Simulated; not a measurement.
**KZnF3 (Pm-3m): phonons and vibrational spectra**

How does KZnF3 (Pm-3m) vibrate, and is this structure a minimum?

Program: an electronic-structure code. Level of theory: DFT PBE, scalar-relativistic, plane waves, PAW; PAW set soft_1. Results are calculated unless marked as measured.

## 1. Set-up

Symmetry: Pm-3m, No. 221, cubic system. The conventional cell has a = 4.050 Å, b = 4.050 Å, c = 4.050 Å, α = 90.00°, β = 90.00°, γ = 90.00°. K has 12 F at 2.86 Å nearest. Nearest to Zn lie 6 F at 2.02 Å. Nearest to F lie 2 Zn at 2.02 Å and 4 K at 2.86 Å. Farther neighbours and most contacts between anions are not listed.

## 2. Bringing the structure to rest

The cell and atoms are relaxed, since residual forces and stress would shift the frequencies.

File input.yaml:

```yaml
crystal:
  lattice:
    - [4.05, 0.0, 0.0]
    - [0.0, 4.05, 0.0]
    - [0.0, 0.0, 4.05]
  atoms:
    - { symbol: K, position: [0.0, 0.0, 0.0] }
    - { symbol: Zn, position: [0.5, 0.5, 0.5] }
    - { symbol: F, position: [0.5, 0.5, 0.0] }
    - { symbol: F, position: [0.0, 0.5, 0.5] }
    - { symbol: F, position: [0.5, 0.0, 0.5] }
kpoints:
  mp_grid: { grid: [6, 6, 6] }
hamiltonian:
  xc: pbe
  pseudopotentials: { kind: paw, paw: { folder: soft_1 } }
scf:
  occupations: { method: gaussian, width: 0.02 }
output:
  forces: true
  stress: true
  eigenvalues: true
relax:
  adjacent_minimum: "off"
  f_tol: 0.005
  max_steps: 80
  cell: { stress_tol: 0.05 }
```

Launch:

```sh
$ dft run input.yaml --threads 4 --pin off --max-ram 8192MiB --backend cpu --events-out ev --progress --plain --runs-dir out
```

Numbers of over 12 decimals in the logs are rounded to 6 here.

What it wrote:

```text
Engine: dft, x86_64-unknown-linux-gnu
Pseudopotentials: kind: paw
Pseudopotential: K, paw, valence charge 9, recommended cutoff 420 eV (normal), soft_1/K.paw
Pseudopotential: Zn, paw, valence charge 12, recommended cutoff 420 eV (normal), soft_1/Zn.paw
Pseudopotential: F, paw, valence charge 7, recommended cutoff 420 eV (normal), soft_1/F.paw
Functional definition: PBE
  parameter kappa = 0.804
  parameter beta = 0.066725
  exchange = pbe_x(kappa = kappa, mu = beta*pi^2/3)
  correlation = pbe_c(beta = beta)
Crystal: 5 atoms, lattice volume = 66.430 Å³
Basis set: ecut = 420 eV, 1309 PW (Γ), exchange–correlation on 60×60×60 points (8 copies of the dense FFT grid, shifted against one another)
Bands: 26, of which v1, the nominal top of the filled ones, is band 21 counted from 1 (20 counted from 0)
Symmetry: 48 space group operations
Space group: Pm-3m (ITA 221), of the structure as read, at distance tolerance 4.1e-5 Å
k-points: 20 of 216
Non-local potential: K, projectors of the file, l = 0: 3, l = 1: 2, l = 2: 2
Non-local potential: Zn, projectors of the file, l = 0: 2, l = 1: 2, l = 2: 3, l = 3: 1
Non-local potential: F, projectors of the file, l = 0: 2, l = 1: 2, l = 2: 1
PAW form: soft (Blöchl's): semilocal exchange-correlation on the pseudo side does not see the compensation charge
PAW one-centre angular grid: K, 110 points (default); XC on 64 Gauss nodes
PAW one-centre angular grid: Zn, 590 points (default); XC on 64 Gauss nodes
PAW one-centre angular grid: F, 110 points (default); XC on 64 Gauss nodes
Initial density: superposition of atomic densities (chi_scale 0.1, normalization cell, long waves kept (reshape's long-wave potential 0.00 eV rms))
Initial wavefunctions: pseudopotential atomic-orbital guess
Functional: x = pbe(κ = 0.804, μ = 0.219515), c = pbe(β = 0.066725)
SCF iter   1: F=—  HF=-7292.055450 eV  |F-HF|=—  |Δ(HF+E_count)|=         —  Δρ=1.88e-1  dr2=1.68e1  ethr=3.10e-3  ⟨swp⟩=6.8  Hψ=2602  notcnv=0
preconditioner: auto → Resta (q_TF=auto, 2.528 Å⁻¹)  ε∞=4.4  [insulator: Δε(μ)=2.774 eV  Ē_g=15.618 eV  σ=0.020 eV  W_gap=1.00  n_scr=18 (ndim 8)  ℏωp=28.8 eV  f_vac=0.009  D(μ)=0.00/eV (n_scr^D=0)  ε∞_Penn≈4.4]
SCF iter   2: F=—  HF=-7286.908506 eV  |F-HF|=—  |Δ(HF+E_count)|=    5.15e0  Δρ=4.94e-2  dr2=1.28e0  ethr=3.10e-3  ⟨swp⟩=3.4  Hψ=1450  notcnv=0  defer=20
SCF iter   3: F=—  HF=-7286.423234 eV  |F-HF|=—  |Δ(HF+E_count)|=   4.85e-1  Δρ=2.40e-2  dr2=4.76e-1  ethr=3.05e-3  ⟨swp⟩=2.1  Hψ=1027  notcnv=0  defer=20
SCF iter   4: F=—  HF=-7286.310102 eV  |F-HF|=—  |Δ(HF+E_count)|=   1.13e-1  Δρ=9.26e-3  dr2=9.73e-2  ethr=1.13e-3  ⟨swp⟩=2.9  Hψ=964  notcnv=0  defer=20
SCF iter   5: F=—  HF=-7286.279202 eV  |F-HF|=—  |Δ(HF+E_count)|=   3.09e-2  Δρ=6.37e-3  dr2=2.20e-2  ethr=2.32e-4  ⟨swp⟩=3.3  Hψ=1105  notcnv=0  defer=20
SCF iter   6: F=—  HF=-7286.270676 eV  |F-HF|=—  |Δ(HF+E_count)|=   8.53e-3  Δρ=1.33e-3  dr2=1.06e-3  ethr=5.25e-5  ⟨swp⟩=3.0  Hψ=988  notcnv=0  defer=20
SCF iter   7: F=—  HF=-7286.270827 eV  |F-HF|=—  |Δ(HF+E_count)|=   1.51e-4  Δρ=5.23e-4  dr2=1.30e-4  ethr=2.52e-6  ⟨swp⟩=2.0  Hψ=921  notcnv=0  defer=20
SCF iter   8: F=—  HF=-7286.270866 eV  |F-HF|=—  |Δ(HF+E_count)|=   3.84e-5  Δρ=4.74e-5  dr2=1.52e-6  ethr=3.09e-7  ⟨swp⟩=2.0  Hψ=795  notcnv=0  defer=20
SCF iter   9: F=—  HF=-7286.271216 eV  |F-HF|=—  |Δ(HF+E_count)|=   3.50e-4  Δρ=1.74e-5  dr2=1.55e-7  ethr=3.63e-9  ⟨swp⟩=2.0  Hψ=935  notcnv=0  defer=20
SCF iter  10: F=-7286.271216 eV  HF=-7286.271216 eV  |F-HF|=6.28e-9  |Δ(HF+E_count)|=   1.22e-7  Δρ=3.49e-6  dr2=7.18e-9  ethr=2.38e-10  ⟨swp⟩=10.7  Hψ=2533  notcnv=0
SCF 1 converged in 10 iterations: F = -7286.271216 eV  dr2 = 7.18e-9
  greatest PAW one-centre occupation: 0.995 electrons in one spin orbital (limit 2), on the Zn atom at site 1 (counted from 0), in its partial waves of l = 2
relax step   1: F+E_penalty+E_count = -7286.27121617 eV  Δ(F+E_penalty+E_count) = +0.000e0 eV  max|allowed force component| = 1.510e-28 eV/Å  Δτ_max = 0.0000 Å  P = +4.574 GPa  Ω = 66.430 Å³  (10 SCF iters, dr2 threshold 1.00e-7 eV, accepted)
Crystal: 5 atoms, lattice volume = 68.541 Å³
Basis set: ecut = 420 eV, 1357 PW (Γ), exchange–correlation on 60×60×60 points (8 copies of the dense FFT grid, shifted against one another)
Initial density: handed on by an earlier stage of this run
Initial wavefunctions: those handed on with the density
iter 1 solved again at ethr=2.24e-5 eV; its pass at ethr=3.10e-3 eV (dr2=9.42e-3 eV) is discarded
SCF iter   1: F=—  HF=-7286.310877 eV  |F-HF|=—  |Δ(HF+E_count)|=         —  Δρ=3.86e-3  dr2=9.35e-3  ethr=2.24e-5  ⟨swp⟩=1.6  Hψ=2743  notcnv=0
preconditioner: auto → Resta (q_TF=auto, 2.514 Å⁻¹)  ε∞=3.9  [insulator: Δε(μ)=3.730 eV  Ē_g=17.064 eV  σ=0.020 eV  W_gap=1.00  n_scr=18 (ndim 8)  ℏωp=29.1 eV  f_vac=0.060  D(μ)=0.00/eV (n_scr^D=0)  ε∞_Penn≈3.9]
SCF iter   2: F=—  HF=-7286.307879 eV  |F-HF|=—  |Δ(HF+E_count)|=   3.00e-3  Δρ=1.46e-3  dr2=9.55e-4  ethr=2.23e-5  ⟨swp⟩=2.0  Hψ=894  notcnv=0
SCF iter   3: F=—  HF=-7286.307360 eV  |F-HF|=—  |Δ(HF+E_count)|=   5.19e-4  Δρ=7.64e-4  dr2=4.61e-4  ethr=2.27e-6  ⟨swp⟩=2.0  Hψ=815  notcnv=0
SCF iter   4: F=—  HF=-7286.307546 eV  |F-HF|=—  |Δ(HF+E_count)|=   1.85e-4  Δρ=3.18e-4  dr2=3.06e-5  ethr=1.10e-6  ⟨swp⟩=2.0  Hψ=846  notcnv=0  defer=1
SCF iter   5: F=—  HF=-7286.307563 eV  |F-HF|=—  |Δ(HF+E_count)|=   1.77e-5  Δρ=2.01e-4  dr2=1.49e-5  ethr=7.28e-8  ⟨swp⟩=2.0  Hψ=796  notcnv=0
SCF iter   6: F=-7286.307559 eV  HF=-7286.307559 eV  |F-HF|=2.47e-7  |Δ(HF+E_count)|=   4.22e-6  Δρ=1.96e-5  dr2=2.17e-7  ethr=1.19e-9  ⟨swp⟩=3.6  Hψ=2280  notcnv=0
SCF 2 converged in 6 iterations: F = -7286.307559 eV  dr2 = 2.17e-7
relax step   2: F+E_penalty+E_count = -7286.30755930 eV  Δ(F+E_penalty+E_count) = -3.634e-2 eV  max|allowed force component| = 1.244e-29 eV/Å  Δτ_max = 0.0000 Å  P = +1.771 GPa  Ω = 68.541 Å³  energy of the carried Pulay correction = -5.001e-3 eV  (6 SCF iters, dr2 threshold 5.00e-7 eV, accepted)
Crystal: 5 atoms, lattice volume = 69.944 Å³
iter 1 solved again at ethr=8.86e-6 eV; its pass at ethr=3.10e-3 eV (dr2=3.72e-3 eV) is discarded
SCF iter   1: F=—  HF=-7286.313711 eV  |F-HF|=—  |Δ(HF+E_count)|=         —  Δρ=2.47e-3  dr2=3.96e-3  ethr=8.86e-6  ⟨swp⟩=2.1  Hψ=2922  notcnv=0
preconditioner: auto → Resta (q_TF=auto, 2.506 Å⁻¹)  ε∞=3.9  [insulator: Δε(μ)=3.697 eV  Ē_g=16.960 eV  σ=0.020 eV  W_gap=1.00  n_scr=18 (ndim 8)  ℏωp=28.8 eV  f_vac=0.062  D(μ)=0.00/eV (n_scr^D=0)  ε∞_Penn≈3.9]
SCF iter   2: F=—  HF=-7286.312450 eV  |F-HF|=—  |Δ(HF+E_count)|=   1.26e-3  Δρ=9.58e-4  dr2=4.13e-4  ethr=8.86e-6  ⟨swp⟩=2.0  Hψ=893  notcnv=0
SCF iter   3: F=—  HF=-7286.312564 eV  |F-HF|=—  |Δ(HF+E_count)|=   1.13e-4  Δρ=4.91e-4  dr2=1.99e-4  ethr=9.84e-7  ⟨swp⟩=2.0  Hψ=783  notcnv=0
SCF iter   4: F=—  HF=-7286.312498 eV  |F-HF|=—  |Δ(HF+E_count)|=   6.58e-5  Δρ=2.04e-4  dr2=1.32e-5  ethr=4.74e-7  ⟨swp⟩=2.0  Hψ=839  notcnv=0
SCF iter   5: F=—  HF=-7286.312505 eV  |F-HF|=—  |Δ(HF+E_count)|=   6.82e-6  Δρ=1.18e-4  dr2=5.25e-6  ethr=3.13e-8  ⟨swp⟩=2.0  Hψ=800  notcnv=0
SCF iter   6: F=-7286.312503 eV  HF=-7286.312503 eV  |F-HF|=8.39e-8  |Δ(HF+E_count)|=   1.53e-6  Δρ=1.32e-5  dr2=1.11e-7  ethr=1.19e-9  ⟨swp⟩=3.0  Hψ=2159  notcnv=0
SCF 3 converged in 6 iterations: F = -7286.312503 eV  dr2 = 1.11e-7
relax step   3: F+E_penalty+E_count = -7286.31250322 eV  Δ(F+E_penalty+E_count) = -4.944e-3 eV  max|allowed force component| = 9.703e-30 eV/Å  Δτ_max = 0.0000 Å  P = +0.121 GPa  Ω = 69.944 Å³  energy of the carried Pulay correction = -8.240e-3 eV  (6 SCF iters, dr2 threshold 5.00e-7 eV, accepted)
[...]
relax step   4: F+E_penalty+E_count = -7286.31230386 eV  Δ(F+E_penalty+E_count) = +1.994e-4 eV  max|allowed force component| = 1.011e-29 eV/Å  Δτ_max = 0.0000 Å  P = +0.005 GPa  Ω = 70.050 Å³  energy of the carried Pulay correction = -8.482e-3 eV  (5 SCF iters, dr2 threshold 3.69e-8 eV, accepted)
[...]
relax step   5: F+E_penalty+E_count = -7286.32407243 eV  Δ(F+E_penalty+E_count) = -1.177e-2 eV  max|allowed force component| = 2.449e-29 eV/Å  Δτ_max = 0.0000 Å  P = +0.290 GPa  Ω = 70.050 Å³  stress off target by 2.90e-1 GPa  SCF on the basis re-selected at this cell (its energy is not comparable with the rows above)  (7 SCF iters)
[...]
relax step   6: F+E_penalty+E_count = -7286.32373012 eV  Δ(F+E_penalty+E_count) = +3.423e-4 eV  max|allowed force component| = 6.336e-30 eV/Å  Δτ_max = 0.0000 Å  P = +0.020 GPa  Ω = 70.313 Å³  energy of the carried Pulay correction = -5.957e-4 eV  (5 SCF iters, dr2 threshold 2.11e-7 eV, accepted)
iter 1 solved again at ethr=5.77e-8 eV; its pass at ethr=3.10e-3 eV (dr2=2.42e-5 eV) is discarded
SCF iter   1: F=—  HF=-7286.323680 eV  |F-HF|=—  |Δ(HF+E_count)|=         —  Δρ=1.09e-4  dr2=4.56e-7  ethr=5.77e-8  ⟨swp⟩=3.1  Hψ=4069  notcnv=0
preconditioner: auto → Resta (q_TF=auto, 2.504 Å⁻¹)  ε∞=3.9  [insulator: Δε(μ)=3.708 eV  Ē_g=16.942 eV  σ=0.020 eV  W_gap=1.00  n_scr=18 (ndim 8)  ℏωp=28.7 eV  f_vac=0.061  D(μ)=0.00/eV (n_scr^D=0)  ε∞_Penn≈3.9]
SCF iter   2: F=—  HF=-7286.324133 eV  |F-HF|=—  |Δ(HF+E_count)|=   4.53e-4  Δρ=5.64e-5  dr2=1.25e-7  ethr=1.09e-9  ⟨swp⟩=2.0  Hψ=942  notcnv=0
SCF iter   3: F=—  HF=-7286.324166 eV  |F-HF|=—  |Δ(HF+E_count)|=   3.31e-5  Δρ=2.42e-5  dr2=3.83e-8  ethr=2.98e-10  ⟨swp⟩=2.0  Hψ=860  notcnv=0
SCF iter   4: F=—  HF=-7286.324173 eV  |F-HF|=—  |Δ(HF+E_count)|=   7.03e-6  Δρ=3.79e-6  dr2=3.95e-9  ethr=9.12e-11  ⟨swp⟩=2.0  Hψ=864  notcnv=0
SCF iter   5: F=—  HF=-7286.324173 eV  |F-HF|=—  |Δ(HF+E_count)|=   3.18e-9  Δρ=1.46e-6  dr2=6.34e-10  ethr=9.41e-12  ⟨swp⟩=2.0  Hψ=785  notcnv=0
SCF iter   6: F=—  HF=-7286.324173 eV  |F-HF|=—  |Δ(HF+E_count)|=   1.07e-8  Δρ=5.64e-7  dr2=1.09e-10  ethr=1.51e-12  ⟨swp⟩=2.0  Hψ=800  notcnv=0
SCF iter   7: F=-7286.324173 eV  HF=-7286.324173 eV  |F-HF|=4.18e-11  |Δ(HF+E_count)|=   1.29e-9  Δρ=9.42e-8  dr2=3.18e-12  ethr=1.00e-12  ⟨swp⟩=4.0  Hψ=1715  notcnv=0
SCF 7 converged in 7 iterations: F = -7286.324173 eV  dr2 = 3.18e-12
relax step   7: F+E_penalty+E_count = -7286.32417331 eV  Δ(F+E_penalty+E_count) = -4.432e-4 eV  max|allowed force component| = 2.343e-29 eV/Å  Δτ_max = 0.0000 Å  P = +0.025 GPa  Ω = 70.313 Å³  stress off target by 2.52e-2 GPa  SCF on the basis re-selected at this cell (its energy is not comparable with the rows above)  (7 SCF iters)
basis re-selected at this cell: Δ(F+E_penalty+E_count) = -4.432e-4 eV, ΔP = +0.006 GPa vs the last step (what re-selecting the basis moved, of the pressure what is left beyond the Pulay correction that the steps carried, after the strain that the cell walked since its last selection, with what the two solves' SCF thresholds leave and, on support functions, any second-order correction that the steps lacked; it is no m [...]
SCF converged after 7 iterations
Free energy (F): -7286.324173 eV
Harris-Foulkes:  -7286.324173 eV  (|F-HF|=4.18e-11)
Internal energy: -7286.324173 eV  (E = F + TS)
E sigma→0 (E₀):  -7286.324173 eV
Fermi energy:    5.225513 eV
--- Per-component energies (eV) ---
  E_band       = -173.703311
  E_kinetic    = 992.969682
  E_local      = -4374.534714  (includes V_loc(G=0)·N_el)
  E_nonlocal   = 1103.775432
  E_hartree    = 1645.872834
  E_xc         = -444.130534
  E_vxc        = -511.685698  (∫ρ·V_xc dr)
  E_paw        = -3299.774007  (= ΣΔE_a)
  E_vpaw       = -675.975644  (= ΣTr[D̂ρ^β])
  E_aug_tail   = 0.001926  (compensation charges beyond the density's cutoff)
  E_ewald      = -2910.504793
  E_smearing   = -0.000000  (= −TS)
  E_closure    = 0.000000  (closes the sum)
  Σ components = -7286.324173   (vs F -7286.324173, Δ=0.00e0)
--- Forces (eV/Å), atoms counted from 1 ---
  atom   1  K      0.00000000     0.00000000     0.00000000
  atom   2  Zn     0.00000000     0.00000000     0.00000000
  atom   3  F     -0.00000000    -0.00000000    -0.00000000
  atom   4  F     -0.00000000     0.00000000    -0.00000000
  atom   5  F      0.00000000    -0.00000000    -0.00000000
  max |Σ_I F_I| component: 1.72e-29 eV/Å
--- Stress (GPa, compression-positive) ---
        0.025187      -0.000000       0.000000
       -0.000000       0.025187       0.000000
        0.000000       0.000000       0.025187
  P = ⅓ Tr σ = 0.0252 GPa (0.252 kbar)
--- Band table (eV; the first three rows and the last of 20) ---
  k-point 0: bands = [... 17 lower, 1.6860, 1.8534, 1.8534, 1.8534, 7.0800, 12.3295, 12.3295, 12.6753, ... 1 higher]
  k-point 1: bands = [... 17 lower, 1.7042, 1.7726, 1.8574, 1.8574, 7.5986, 12.4389, 12.5352, 12.9852, ... 1 higher]
  k-point 2: bands = [... 17 lower, 1.7149, 1.7590, 1.8900, 1.8900, 8.8164, 12.1640, 12.9705, 14.1326, ... 1 higher]
  k-point 19: bands = [... 17 lower, 2.2126, 2.2126, 3.3710, 3.3710, 11.9105, 11.9105, 11.9105, 13.1809, ... 1 higher]
--- Relaxed structure (5 steps of the walk, 5 accepted, 2 SCFs on fresh bases) ---
  F+E_penalty+E_count = -7286.32417331 eV   max|allowed force component| = 2.343e-29 eV/Å   (the final SCF, on the basis selected at the relaxed cell)
  cell:  # Å, volume = 70.3132 Å³
    - [4.127423, 0, 0]
    - [0, 4.127423, 0]
    - [0, 0, 4.127423]
  atoms:
    - { symbol: K, position: [0, 0, 0] }
    - { symbol: Zn, position: [0.5, 0.5, 0.5] }
    - { symbol: F, position: [0.5, 0.5, 0] }
    - { symbol: F, position: [0, 0.5, 0.5] }
    - { symbol: F, position: [0.5, 0, 0.5] }
```

The job ended after 22 s (4 threads of Intel Xeon at 2.50GHz (Skylake/Cascade Lake), shared host; peak memory 0.41 GiB; 41 s of CPU time).

Relaxation path:

| step | energy less that of the first step (eV) | largest force component (eV/Å) | pressure (GPa) | volume (Å³) |
| --- | --- | --- | --- | --- |
| 1 | 0.0000 | 0.0000 | 4.57 | 66.43 |
| 2 | -0.0363 | 0.0000 | 1.77 | 68.54 |
| 3 | -0.0413 | 0.0000 | 0.12 | 69.94 |
| 4 | -0.0411 | 0.0000 | 0.00 | 70.05 |
| 5* | -0.0529 | 0.0000 | 0.29 | 70.05 |
| 6 | -0.0525 | 0.0000 | 0.02 | 70.31 |
| 7* | -0.0530 | 0.0000 | 0.03 | 70.31 |

Relaxation steps marked * repeat the geometry before them on a plane-wave basis chosen anew for their cell, so energy and pressure can jump there.

The run keeps the 48 symmetry operations that it works with, so distortions that break them were not tested.

| conventional cell, symmetrised | before | after | change |
| --- | --- | --- | --- |
| a (Å) | 4.050 | 4.127 | +1.9 % |
| b (Å) | 4.050 | 4.127 | +1.9 % |
| c (Å) | 4.050 | 4.127 | +1.9 % |
| volume (Å³/atom) | 13.29 | 14.06 | +5.8 % |

The relaxed structure:

```cif
data_structure
_symmetry_space_group_name_H-M 'P 1'
_symmetry_Int_Tables_number 1
_cell_length_a 4.1274
_cell_length_b 4.1274
_cell_length_c 4.1274
_cell_angle_alpha 90.000
_cell_angle_beta 90.000
_cell_angle_gamma 90.000
_cell_volume 70.31
loop_
_atom_site_label
_atom_site_type_symbol
_atom_site_fract_x
_atom_site_fract_y
_atom_site_fract_z
_atom_site_occupancy
K1 K 0.00000 0.00000 0.00000 1
Zn2 Zn 0.50000 0.50000 0.50000 1
F3 F 0.50000 0.50000 0.00000 1
F4 F 0.00000 0.50000 0.50000 1
F5 F 0.50000 0.00000 0.50000 1
```

This step gave:

| Property | Result |
| --- | --- |
| pressure | 0.02519 GPa |
| gap on the k-mesh | 3.709 eV |
| volume per atom | 14.06 Å³ |
| direct gap on mesh | 5.227 eV |

In this step the volume went from 13.29 to 14.06 Å³/atom.

[end of part 1 of 2]

[Logs are printed without paths, hosts, clocks, repeated set-up lines and the standing remarks that a program may print on its own settings, such as how far it seeks lower states.]

[Hosts, paths, dates, database ids (printed as entryN), source tags and the programs' standing remarks are cut or masked in the printed files.]
